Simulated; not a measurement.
# The substitutional impurity F_O in Al2O3 (R-3c) at charge +1

Wanted: the geometry of F_O at charge +1 in Al2O3 (R-3c), and the states that it brings. We take a cell of 80 host atoms with 1 O taken out and 1 F put in.

Program: an electronic-structure code. Level of theory: plane-wave PAW DFT, PBEsol; relaxation and single points of a defect supercell at fixed charge in a uniform background. Results are calculated unless marked as measured.

## 1. Starting point

The cell holds 80 atoms: 32 Al, 47 O and 1 F. Cell: a = 10.278 Å, b = 10.278 Å, c = 10.278 Å, α = 55.3°, β = 55.3°, γ = 55.3°. It derives from Al2O3 (space group R-3c). Nearest the centre at fractional (0.625, 0.278, 0.472): F49 at 0.00 Å, Al2 at 1.86 Å, Al41 at 1.86 Å, Al53 at 1.97 Å, Al54 at 1.97 Å, O16 at 2.53 Å, O80 at 2.53 Å, O58 at 2.62 Å. The cell carries charge +1.

Structure file:

```xyz
80
Lattice="4.7733 2.7559 8.6752 -4.7733 2.7559 8.6752 0.0000 -5.5117 8.6752" Properties=species:S:1:pos:R:3 pbc="T T T"
Al    0.0000    0.0000    8.4317
Al    0.0000    0.0000   11.0876
Al    0.0000    0.0000    1.9253
Al    0.0000    0.0000    4.5811
O     0.9268   -1.3779    5.4220
O     1.6567    0.1137    7.5908
O    -1.6567   -0.1137    5.4220
O     0.7299    1.4916    5.4220
O    -0.7299   -1.4916    7.5908
O    -0.9268    1.3779    7.5908
Al    0.0000   -2.7559   12.7694
Al    0.0000   -2.7559   15.4252
Al    0.0000   -2.7559    6.2629
Al    0.0000   -2.7559    8.9188
O     0.9268   -4.1338    9.7597
O     1.6567   -2.6422   11.9285
O    -1.6567   -2.8696    9.7597
O     0.7299   -1.2642    9.7597
O    -0.7299   -4.2475   11.9285
O    -0.9268   -1.3779   11.9285
Al   -2.3867    1.3779   12.7694
Al   -2.3867    1.3779   15.4252
Al   -2.3867    1.3779    6.2629
Al   -2.3867    1.3779    8.9188
O    -1.4598    0.0000    9.7597
O    -0.7299    1.4916   11.9285
O    -4.0434    1.2642    9.7597
O    -1.6567    2.8696    9.7597
O    -3.1166   -0.1137   11.9285
O    -3.3135    2.7559   11.9285
Al   -2.3867   -1.3779   17.1070
Al   -2.3867   -1.3779   19.7628
Al   -2.3867   -1.3779   10.6005
Al   -2.3867   -1.3779   13.2564
O    -1.4598   -2.7559   14.0973
O    -0.7299   -1.2642   16.2661
O    -4.0434   -1.4916   14.0973
O    -1.6567    0.1137   14.0973
O    -3.1166   -2.8696   16.2661
O    -3.3135    0.0000   16.2661
Al    2.3867    1.3779   12.7694
Al    2.3867    1.3779   15.4252
Al    2.3867    1.3779    6.2629
Al    2.3867    1.3779    8.9188
O     3.3135    0.0000    9.7597
O     4.0434    1.4916   11.9285
O     0.7299    1.2642    9.7597
O     3.1166    2.8696    9.7597
F     1.6567   -0.1137   11.9285
O     1.4598    2.7559   11.9285
Al    2.3867   -1.3779   17.1070
Al    2.3867   -1.3779   19.7628
Al    2.3867   -1.3779   10.6005
Al    2.3867   -1.3779   13.2564
O     3.3135   -2.7559   14.0973
O     4.0434   -1.2642   16.2661
O     0.7299   -1.4916   14.0973
O     3.1166    0.1137   14.0973
O     1.6567   -2.8696   16.2661
O     1.4598    0.0000   16.2661
Al    0.0000    2.7559   17.1070
Al    0.0000    2.7559   19.7628
Al    0.0000    2.7559   10.6005
Al    0.0000    2.7559   13.2564
O     0.9268    1.3779   14.0973
O     1.6567    2.8696   16.2661
O    -1.6567    2.6422   14.0973
O     0.7299    4.2475   14.0973
O    -0.7299    1.2642   16.2661
O    -0.9268    4.1338   16.2661
Al    0.0000    0.0000   21.4446
Al    0.0000    0.0000   24.1004
Al    0.0000    0.0000   14.9382
Al    0.0000    0.0000   17.5940
O     0.9268   -1.3779   18.4349
O     1.6567    0.1137   20.6037
O    -1.6567   -0.1137   18.4349
O     0.7299    1.4916   18.4349
O    -0.7299   -1.4916   20.6037
O    -0.9268    1.3779   20.6037
```

Known beforehand: the electronic dielectric constant, (3.29, 3.29, 3.26), and the static one, (9.66, 9.66, 11.75), from a response run on this crystal (DFPT, PBEsol) at that run's own cell.

The cell's shortest repeat is 9.5 Å.

## 2. Relaxing the atoms, PBEsol

Each atom starts 0.05 Å or so off its site in a random direction: a symmetric start keeps its symmetry, and would miss off-centre moves and Jahn–Teller distortions. Forces are taken at one point at (¼, ¼, ¼). The cell holds 1 electron fewer than the neutral one, with a uniform background that keeps it neutral on the whole.

The input, qp1.relax/input.yaml:

```yaml
crystal:
  lattice:
    - [2.38665266, 1.37793456, 4.33762254]
    - [-2.38665266, 1.37793456, 4.33762254]
    - [0.0, -2.75586912, 4.33762254]
  atoms:
    - { symbol: Al, position: [0.6479532, 0.6479532, 0.6479532] }
    - { symbol: Al, position: [0.8520468, 0.8520468, 0.8520468] }
    - { symbol: Al, position: [0.1479532, 0.1479532, 0.1479532] }
    - { symbol: Al, position: [0.3520468, 0.3520468, 0.3520468] }
    - { symbol: O, position: [0.44416831, 0.05583169, 0.75] }
    - { symbol: O, position: [0.94416831, 0.25, 0.55583169] }
    - { symbol: O, position: [0.05583169, 0.75, 0.44416831] }
    - { symbol: O, position: [0.75, 0.44416831, 0.05583169] }
    - { symbol: O, position: [0.25, 0.55583169, 0.94416831] }
    - { symbol: O, position: [0.55583169, 0.94416831, 0.25] }
  supercell: [2, 2, 2]
  defects: [{ substitution: { at: 48, symbol: F } }]
total_charge: 1
basis:
  ecutwfc: 420
  xc_grid: 2
hamiltonian:
  xc: pbesol
  pseudopotentials: { kind: paw, paw: { folder: soft_1 }, xc_functional: pbe }
kpoints:
  mp_grid: { grid: [1, 1, 1], shift: [0.25, 0.25, 0.25] }
scf:
  occupations: { method: fixed }
  max_iter: 100
output:
  forces: true
  charged_corrections: { epsilon: [3.29, 3.29, 3.26], static_epsilon: [9.66, 9.66, 11.75] }
relax:
  f_tol: 0.02
  max_steps: 80
  random_displacement: { amplitude: 0.05, seed: 6394 }
checkpoint:
  write: "../qp1.relax.run"
  compress: false
  write_wavefunctions: true
  write_every: 100000
```

Command:

```sh
$ dft run input.yaml --threads 4 --pin off --max-ram 7536MiB --backend cpu --events-out ev --progress --plain --runs-dir out
```

Numbers of over 12 decimals in the logs are rounded to 6 here.

Log:

```text
[... repeated set-up lines and file paths are left out, and long positions are rounded to six places ...]
Engine: dft, x86_64-unknown-linux-gnu
Pseudopotentials: kind: paw
Pseudopotential: Al, paw, valence charge 3, recommended cutoff 420 eV (normal), soft_1/Al.paw
Pseudopotential: O, paw, valence charge 6, recommended cutoff 420 eV (normal), soft_1/O.paw
Pseudopotential: F, paw, valence charge 7, recommended cutoff 420 eV (normal), soft_1/F.paw
Functional definition: PBEsol
  exchange = pbesol_x
  correlation = pbesol_c
Crystal: 80 atoms, lattice volume = 684.717 Å³
Basis set: ecut = 420 eV, 13355 PW (Γ), exchange–correlation on 144×144×144 points (8 copies of the dense FFT grid, shifted against one another)
Bands: 272, of which v1, the nominal top of the filled ones, is band 192 counted from 1 (191 counted from 0)
Symmetry: 1 space group operations
k-points: 1
Non-local potential: Al, projectors of the file, l = 0: 2, l = 1: 2, l = 2: 1
Non-local potential: O, projectors of the file, l = 0: 2, l = 1: 2, l = 2: 1
Non-local potential: F, projectors of the file, l = 0: 2, l = 1: 2, l = 2: 1
PAW form: soft (Blöchl's): semilocal exchange-correlation on the pseudo side does not see the compensation charge
PAW frozen core: Al, regenerated for the run's functional, and the local potential with it (the file was generated under x = pbe(κ = 0.804, μ = 0.219515), c = pbe(β = 0.066725))
PAW frozen core: O, regenerated for the run's functional, and the local potential with it (the file was generated under x = pbe(κ = 0.804, μ = 0.219515), c = pbe(β = 0.066725))
PAW frozen core: F, regenerated for the run's functional, and the local potential with it (the file was generated under x = pbe(κ = 0.804, μ = 0.219515), c = pbe(β = 0.066725))
PAW one-centre angular grid: Al, 110 points (default); XC on 64 Gauss nodes
PAW one-centre angular grid: O, 110 points (default); XC on 64 Gauss nodes
PAW one-centre angular grid: F, 110 points (default); XC on 64 Gauss nodes
Initial density: superposition of atomic densities (chi_scale 0.1, normalization cell, long waves kept (reshape's long-wave potential 0.28 eV rms))
Initial wavefunctions: pseudopotential atomic-orbital guess
Functional: x = pbesol(κ = 0.804, μ = 0.123457), c = pbesol(β = 0.046)
SCF iter   1: F=—  HF=-44112.872008 eV  |F-HF|=—  |Δ(HF+E_count)|=         —  Δρ=1.31e-1  dr2=1.20e2  ethr=3.10e-3  ⟨swp⟩=4.0  Hψ=817  notcnv=0  defer=78
preconditioner: auto → Resta (q_TF=auto, 2.478 Å⁻¹)  ε∞=3.3  [insulator: Δε(μ)=5.564 eV  Ē_g=18.424 eV  n_scr=174 (ndim 8)  ℏωp=27.8 eV  f_vac=0.000  ε∞_Penn≈3.3]
SCF iter   2: F=—  HF=-44079.933884 eV  |F-HF|=—  |Δ(HF+E_count)|=    3.29e1  Δρ=4.61e-2  dr2=8.93e0  ethr=3.10e-3  ⟨swp⟩=4.0  Hψ=624  notcnv=0  defer=78
SCF iter   3: F=—  HF=-44077.744765 eV  |F-HF|=—  |Δ(HF+E_count)|=    2.19e0  Δρ=2.24e-2  dr2=2.55e0  ethr=2.33e-3  ⟨swp⟩=2.0  Hψ=476  notcnv=0  defer=78
SCF iter   4: F=—  HF=-44077.125360 eV  |F-HF|=—  |Δ(HF+E_count)|=   6.19e-1  Δρ=7.29e-3  dr2=1.97e-1  ethr=6.65e-4  ⟨swp⟩=4.0  Hψ=393  notcnv=0  defer=78
SCF iter   5: F=—  HF=-44077.075742 eV  |F-HF|=—  |Δ(HF+E_count)|=   4.96e-2  Δρ=1.46e-3  dr2=1.03e-2  ethr=5.14e-5  ⟨swp⟩=2.0  Hψ=476  notcnv=0  defer=78
SCF iter   6: F=—  HF=-44077.078029 eV  |F-HF|=—  |Δ(HF+E_count)|=   2.29e-3  Δρ=5.08e-4  dr2=1.37e-3  ethr=2.68e-6  ⟨swp⟩=2.0  Hψ=474  notcnv=0  defer=78
SCF iter   7: F=—  HF=-44077.078273 eV  |F-HF|=—  |Δ(HF+E_count)|=   2.44e-4  Δρ=1.29e-4  dr2=1.29e-4  ethr=3.57e-7  ⟨swp⟩=2.0  Hψ=390  notcnv=0  defer=78
SCF iter   8: F=—  HF=-44077.078288 eV  |F-HF|=—  |Δ(HF+E_count)|=   1.55e-5  Δρ=4.18e-5  dr2=1.06e-5  ethr=3.35e-8  ⟨swp⟩=2.0  Hψ=359  notcnv=0  defer=78
SCF iter   9: F=-44077.078288 eV  HF=-44077.078290 eV  |F-HF|=1.25e-6  |Δ(HF+E_count)|=   1.47e-6  Δρ=1.97e-5  dr2=1.92e-6  ethr=2.60e-9  ⟨swp⟩=4.0  Hψ=682  notcnv=0
SCF 1 converged in 9 iterations: F = -44077.078288 eV  dr2 = 1.92e-6
  greatest PAW one-centre occupation: 0.929 electrons in one spin orbital (limit 2), on the F atom at site 48 (counted from 0), in its partial waves of l = 0
relax step   1: F+E_penalty+E_count = -44077.07828830 eV  Δ(F+E_penalty+E_count) = +0.000e0 eV  max|allowed force component| = 3.876e0 eV/Å  Δτ_max = 0.0000 Å  (9 SCF iters, dr2 threshold 1.00e-5 eV, accepted)
[... the SCF cycles and remarks between the steps are left out from here to the last step ...]
relax step   2: F+E_penalty+E_count = -44079.10466147 eV  Δ(F+E_penalty+E_count) = -2.026e0 eV  max|allowed force component| = 2.061e0 eV/Å  Δτ_max = 0.0828 Å  (6 SCF iters, dr2 threshold 1.00e-4 eV, accepted)
relax step   3: F+E_penalty+E_count = -44080.14336664 eV  Δ(F+E_penalty+E_count) = -1.039e0 eV  max|allowed force component| = 4.492e-1 eV/Å  Δτ_max = 0.1952 Å  (6 SCF iters, dr2 threshold 1.00e-4 eV, accepted)
relax step   4: F+E_penalty+E_count = -44080.16215566 eV  Δ(F+E_penalty+E_count) = -1.879e-2 eV  max|allowed force component| = 3.218e-2 eV/Å  Δτ_max = 0.0694 Å  (4 SCF iters, dr2 threshold 1.26e-5 eV, accepted)
SCF iter   1: F=—  HF=-44080.161845 eV  |F-HF|=—  |Δ(HF+E_count)|=         —  Δρ=1.28e-4  dr2=5.42e-5  ethr=1.23e-7  ⟨swp⟩=4.0  Hψ=532  notcnv=0  defer=78
SCF iter   2: F=—  HF=-44080.162316 eV  |F-HF|=—  |Δ(HF+E_count)|=   4.70e-4  Δρ=6.28e-5  dr2=1.22e-5  ethr=1.41e-8  ⟨swp⟩=2.0  Hψ=388  notcnv=0  defer=78
SCF iter   3: F=—  HF=-44080.162312 eV  |F-HF|=—  |Δ(HF+E_count)|=   3.05e-6  Δρ=1.76e-5  dr2=1.31e-6  ethr=3.17e-9  ⟨swp⟩=2.0  Hψ=377  notcnv=0  defer=78
SCF iter   4: F=-44080.162312 eV  HF=-44080.162312 eV  |F-HF|=1.12e-8  |Δ(HF+E_count)|=   2.68e-7  Δρ=4.37e-6  dr2=8.94e-8  ethr=2.60e-11  ⟨swp⟩=3.0  Hψ=995  notcnv=0
SCF 5 converged in 4 iterations: F = -44080.162312 eV  dr2 = 8.94e-8
relax step   5: F+E_penalty+E_count = -44080.16231220 eV  Δ(F+E_penalty+E_count) = -1.565e-4 eV  max|allowed force component| = 3.278e-3 eV/Å  Δτ_max = 0.0043 Å  (4 SCF iters, accepted)
NSCF: frozen V_eff on 1 k-points
the band table was solved once a step of the walk had ended and its energy, with any forces and stress, was formed, with the checks that follow a solve (1418 applications of the Hamiltonian). They found nothing against the state; [...]
SCF converged after 4 iterations
Free energy (F): -44080.162312 eV
Harris-Foulkes:  -44080.162312 eV  (|F-HF|=1.12e-8)
Internal energy: -44080.162312 eV  (E = F + TS)
E sigma→0 (E₀):  -44080.162312 eV
Fermi energy:    7.455808 eV
--- Per-component energies (eV) ---
  E_band       = 422.722488
  E_kinetic    = 9104.643307
  E_local      = -15931.297498  (includes V_loc(G=0)·N_el)
  E_nonlocal   = 2859.222302
  E_hartree    = 6025.708749
  E_xc         = -4674.764835
  E_vxc        = -5408.163855  (∫ρ·V_xc dr)
  E_paw        = -22218.364096  (= ΣΔE_a)
  E_vpaw       = -2253.137873  (= ΣTr[D̂ρ^β])
  E_aug_tail   = 0.037956  (compensation charges beyond the density's cutoff)
  E_ewald      = -19247.661621
  E_core_change = 2.313425  (= ΣΔE_core)
  E_smearing   = -0.000000  (= −TS)
  E_closure    = -0.000000  (closes the sum)
  E_deformation_potential = 18.546016  (in the stress; not in F)
  Σ components = -44080.162312   (vs F -44080.162312, Δ=0.00e0)
--- Forces (eV/Å), atoms counted from 1 ---
  atom   1  Al    -0.00038769    -0.00004839    -0.00056677
  atom   2  Al    -0.00038607     0.00029907     0.00000549
  [... 13 atoms left out ...]
  atom  16  O     -0.00028638     0.00074196     0.00005956
  [... 1 atom left out ...]
  atom  18  O     -0.00015166     0.00026217    -0.00016789
  [... 22 atoms left out ...]
  atom  41  Al    -0.00006804     0.00034849     0.00038703
  [... 3 atoms left out ...]
  atom  45  O      0.00032604     0.00038045    -0.00073891
  [... 3 atoms left out ...]
  atom  49  F      0.00181442    -0.00328010    -0.00044532
  [... 3 atoms left out ...]
  atom  53  Al    -0.00055145    -0.00026311    -0.00085819
  atom  54  Al     0.00020107     0.00043678     0.00137255
  [... 3 atoms left out ...]
  atom  58  O     -0.00014855     0.00027434    -0.00002875
  [... 21 atoms left out ...]
  atom  80  O     -0.00055420     0.00068651    -0.00015053
  max |Σ_I F_I| component: 2.04e-4 eV/Å
--- Charged-cell corrections in eV (Makov–Payne, q = +1.000 e, ε = [9.660, 9.660, 11.750]) ---
  F (periodic)     = -44080.162312  (uncorrected; the corrections below are reported, never added to it)
  E_corr1          = +0.228800  (monopole, q²α_M/2ε̄L, of the cell on which ε is isotropic)
  F Makov-Payne    = -44079.933513  (F + E_corr1; no measured alignment; for a localised charge, not one spread in a band: unchecked)
  no potential alignment in this run, which stands beside a crystal: run the host's input off dft write-host-input, and read the two finished runs by dft place-levels (neither reads a slab, a wire or a sheet, whose cell leaves a vacuum)
--- Band table (eV) ---
  k-point 0: bands = ["-16.4942", "-11.4899", "-10.9886", "-10.6061", [... 264 left out ...] "20.4512", "20.5140", "20.5578", "20.6580"]
--- Relaxed structure (5 steps of the walk, 5 accepted, 0 SCFs on fresh bases) ---
  F+E_penalty+E_count = -44080.16231220 eV   max|allowed force component| = 3.278e-3 eV/Å
  atoms:
    - { symbol: Al, position: [0.323070, 0.322202, 0.322372] }
    - { symbol: Al, position: [0.411937, 0.435194, 0.421338] }
    [... 13 atoms left out ...]
    - { symbol: O, position: [0.476195, 0.126332, 0.771283] }
    [... 1 atom left out ...]
    - { symbol: O, position: [0.377713, 0.222416, 0.527692] }
    [... 22 atoms left out ...]
    - { symbol: Al, position: [0.838443, 0.328358, 0.314500] }
    [... 3 atoms left out ...]
    - { symbol: O, position: [0.719483, 0.031540, 0.377460] }
    [... 3 atoms left out ...]
    - { symbol: F, position: [0.625192, 0.289926, 0.459776] }
    [... 3 atoms left out ...]
    - { symbol: Al, position: [0.570112, 0.061546, 0.581273] }
    - { symbol: Al, position: [0.680268, 0.168421, 0.688146] }
    [... 3 atoms left out ...]
    - { symbol: O, position: [0.872670, 0.222004, 0.527281] }
    [... 21 atoms left out ...]
    - { symbol: O, position: [0.774185, 0.978412, 0.623364] }
```

It took 60 s on 4 threads of Intel Xeon Platinum 8175M at 2.50GHz (Skylake/Cascade Lake), shared host; peak memory 1.4 GiB.

Relaxation path:

```csv
step,energy less that of the first step (eV),largest force component (eV/Å)
1,0.0000,3.8764
2,-2.0264,2.0606
3,-3.0651,0.4492
4,-3.0839,0.0322
5,-3.0840,0.0033
```

The atoms that moved most (Å, from the sites as typed, ahead of the random displacement, the mean shift of all atoms taken out):

```csv
atom,dx,dy,dz,length
Al41,0.044,0.107,0.082,0.142
Al2,-0.115,0.015,-0.082,0.142
F49,-0.060,0.104,0.000,0.120
Al53,0.037,-0.083,-0.077,0.119
Al54,0.053,-0.074,0.077,0.119
O16,0.010,0.054,-0.009,0.056
O80,-0.052,0.019,0.009,0.056
O77,0.022,-0.040,-0.019,0.049
```

The largest force component ends at 0.0033 eV/Å, within the tolerance of 0.02 eV/Å. The energy fell by 3.08 eV, counted from the randomly displaced start.

Neighbours of F49 at the end:

```csv
atom,distance (Å)
Al41,1.945
Al2,1.945
Al54,2.182
Al53,2.183
O16,2.579
O80,2.579
O58,2.622
O18,2.622
O65,2.652
O47,2.652
```

(Part 1 of 2 ends here.)

[Logs are printed without paths, hosts, clocks, repeated set-up lines and the standing remarks that a program may print on its own settings, such as how far it seeks lower states.]

[Hosts, paths, dates, database ids (printed as entryN), source tags and the programs' standing remarks are cut or masked in the printed files.]

[A defect's name tells the site on which it was built; relaxed atoms can leave that site.]

[For some hosts the program warned that the k-mesh of the response run may be too coarse for force constants and the static dielectric constant; such warnings are not shown here.]
